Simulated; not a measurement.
**Sensitivity of the G0W0 gap of Bi2Te2Pb2S3 (P-3m1)**

Aim: change settings of a G0W0 run on Bi2Te2Pb2S3 (P-3m1) and see what moves.

Program: an electronic-structure code. Level of theory: G0W0 on PBE, plane waves, PAW; PAW set soft_1. Results are calculated unless marked as measured.

Report form: the programs' logs are mostly left out.

## (1) The starting structure

The structure is trigonal, space group P-3m1 (No. 164). Conventional cell: a = 4.258 Å, b = 4.258 Å, c = 16.943 Å, α = 90.00°, β = 90.00°, γ = 120.00°. Nearest to Bi lie 3 S at 3.02 Å and 3 Te at 3.04 Å. Nearest to Te lie 3 Bi at 3.04 Å. Pb has 6 S at 2.99 to 3.00 Å nearest. S has 3 Pb at 2.99 Å and 3 Bi at 3.02 Å nearest. S has 6 Pb at 3.00 Å nearest. Farther neighbours and most contacts between anions are not listed.

The cell and positions come from the Crystallography Open Database and are kept as given unless a step says otherwise. Spin-orbit coupling is left out unless a step names it.

## (2) The base run: 6×6×1 mesh, 604 empty bands, screening to 100 eV, PAW set soft_1 files

Now the one-shot GW correction: screening in the RPA, then the self-energy of the levels asked for. This step takes PAW set soft_1 files.

Input file input.yaml:

```yaml
crystal:
  lattice:
    - [4.25788, 0.0, 0.0]
    - [-2.12894, 3.6874322463, 0.0]
    - [0.0, 0.0, 16.9431]
  atoms:
    - { symbol: Bi, position: [0.0, 0.0, 0.19477] }
    - { symbol: Bi, position: [0.0, 0.0, 0.80523] }
    - { symbol: Te, position: [0.3333333333, 0.6666666667, 0.9106] }
    - { symbol: Te, position: [0.6666666667, 0.3333333333, 0.0894] }
    - { symbol: Pb, position: [0.3333333333, 0.6666666667, 0.60123] }
    - { symbol: Pb, position: [0.6666666667, 0.3333333333, 0.39877] }
    - { symbol: S, position: [0.3333333333, 0.6666666667, 0.29817] }
    - { symbol: S, position: [0.6666666667, 0.3333333333, 0.70183] }
    - { symbol: S, position: [0.0, 0.0, 0.5] }
kpoints:
  mp_grid: { grid: [6, 6, 1] }
hamiltonian:
  xc: pbe
  pseudopotentials: { kind: paw, paw: { folder: soft_1 } }
scf:
  occupations: { method: fixed }
gw:
  n_empty_bands: 604
  ecut_chi: 100
  qp_bands: [v3, c3]
  qp_kpoints: band_edges
  screening: { model: contour_deformation }
```

The run is started by

```bash
$ dft run input.yaml --threads 2 --pin off --max-ram 92160MiB --backend cuda --events-out ev --progress --plain --runs-dir out --devices 1 --max-vram 13GiB
```

Wall time 36 s (1 × NVIDIA H100 80GB HBM3 (shared by 6 runs) with 2 threads of AMD EPYC 7R13 (Zen 3), shared host); peak memory 2.1 GiB.

Numbers from this step:

```
bands summed                                 : 658
RPA ε∞ on this mesh (eigenvalues)            : 18.96, 18.96, 27.33
plane waves in the screening matrix          : 615
q-points in the mesh                         : 36
G0W0 gap on the mesh                         : 0.5968 eV
k of the valence top                         : 0, 0, 0
k of the conduction bottom                   : 0, 0, 0
starting gap on the mesh                     : 0.3842 eV
Z at the valence top                         : 0.7370
Z at the conduction bottom                   : 0.7608
least direct G0W0 gap on the computed points : 0.5968 eV
```

The gap on the mesh goes from 0.38 eV to 0.60 eV, a correction of +0.21 eV. Between the two edge states, bare exchange in place of the xc potential would open the gap by 4.02 eV, and correlation takes back 3.80 eV.

## (3) Variant: potentials

Other atomic data (norm-conserving) test the pseudisation: the cutoff goes from 420 to 1120 eV, with the same valence electrons.

This step: G0W0 on PBE, plane waves, norm-conserving pseudopotentials.

Changes to input.yaml since step 2:

```diff
@@ -19,3 +19,3 @@
   xc: pbe
-  pseudopotentials: { kind: paw, paw: { folder: soft_1 } }
+  pseudopotentials: { kind: nc }
 scf:
```

Elapsed: 69 s, on 1 × NVIDIA H100 80GB HBM3 (shared by 6 runs) with 2 threads; peak memory 3.7 GiB.

The G0W0 gap on the mesh is 0.575 eV.

Against the base:

```csv
setting,base,variant
files,PAW set soft_1,norm-conserving
```

```csv
quantity,variant,base
starting gap on the mesh,0.374,0.384
G0W0 gap on the mesh,0.575,0.597
least direct G0W0 gap on the computed points,0.575,0.597
Z at the valence top,0.736,0.737
Z at the conduction bottom,0.759,0.761
```

## (4) Variant: potentials

This step: G0W0 on PBE, plane waves, PAW.

Changes to input.yaml since step 3:

```diff
@@ -19,3 +19,3 @@
   xc: pbe
-  pseudopotentials: { kind: nc }
+  pseudopotentials: { kind: paw, source: dft }
 scf:
```

Elapsed: 52 s, on 1 × NVIDIA H100 80GB HBM3 (shared by 6 runs) with 2 threads; peak memory 2.7 GiB.

The G0W0 gap on the mesh is 0.578 eV.

Against the base:

```csv
setting,base,variant
files,PAW set soft_1,hard PAW
```

```csv
quantity,variant,base
starting gap on the mesh,0.383,0.384
G0W0 gap on the mesh,0.578,0.597
least direct G0W0 gap on the computed points,0.578,0.597
Z at the valence top,0.737,0.737
Z at the conduction bottom,0.761,0.761
```

## (5) Variant: frequency model

A plasmon pole stands in for the full frequency dependence of the screening; this run shows what that costs in accuracy.

This step: G0W0 on PBE, plane waves, PAW; PAW set soft_1.

Changes to input.yaml since step 4:

```diff
@@ -19,3 +19,3 @@
   xc: pbe
-  pseudopotentials: { kind: paw, source: dft }
+  pseudopotentials: { kind: paw, paw: { folder: soft_1 } }
 scf:
@@ -27,2 +27,2 @@
   qp_kpoints: band_edges
-  screening: { model: contour_deformation }
+  screening: { model: godby_needs }
```

Elapsed: 38 s, on 1 × NVIDIA H100 80GB HBM3 (shared by 6 runs) with 2 threads; peak memory 2.8 GiB; 55 s of CPU time.

The G0W0 gap on the mesh is 0.592 eV.

Against the base:

```csv
setting,base,variant
frequency model,contour deformation,plasmon pole
```

```csv
quantity,variant,base
starting gap on the mesh,0.384,0.384
G0W0 gap on the mesh,0.592,0.597
least direct G0W0 gap on the computed points,0.592,0.597
Z at the valence top,0.784,0.737
Z at the conduction bottom,0.800,0.761
```

## (6) Outcome

| Item | Value |
| --- | --- |
| base | 0.60 eV, 36 s |
| potentials | 0.58 eV, 69 s |
| potentials | 0.58 eV, 52 s |
| frequency model | 0.59 eV, 38 s |

What this shows: Potentials: the gap moves by −0.02 eV (the plane-wave cutoff goes from 420 to 1120 eV). Potentials: the gap moves by −0.02 eV (the plane-wave cutoff goes from 420 to 640 eV). Frequency model: the gap moves by −0.005 eV. All runs here use a coarse mesh and modest cutoffs; they test settings and are not final values. The 6×6×1 mesh is coarse for this cell (its supercell is 17 Å along the shortest edge). The RPA ε∞ on it, from the PBE start, is 18.96 and 27.33; such meshes misread the long-range screening, most where the gap is narrow. Where an edge is built on 6p states of lead, bismuth or thallium, scalar-relativistic gaps usually stand too wide, by a few tenths to over one eV. With atoms this heavy and so narrow a gap, spin-orbit coupling can invert the bands. These scalar-relativistic gaps are then model values, not to be set against experiment, and a spin-orbit change taken from DFT can't simply be added.

[Paths, hosts, dates, memory and timing lines, banners, echoed tables and standing remarks are left out of the program output.]

[Logs are printed without paths, hosts, clocks, repeated set-up lines and the standing remarks that a program may print on its own settings, such as how far it seeks lower states.]

[Runs of the session that timed out or met a known fault of the program may be left out.]

[Cells called generated may have been cut or substituted from an entry of the Crystallography Open Database or the Materials Project.]

[Hosts, paths, dates, database ids (printed as entryN), source tags and the programs' standing remarks are cut or masked in the printed files.]
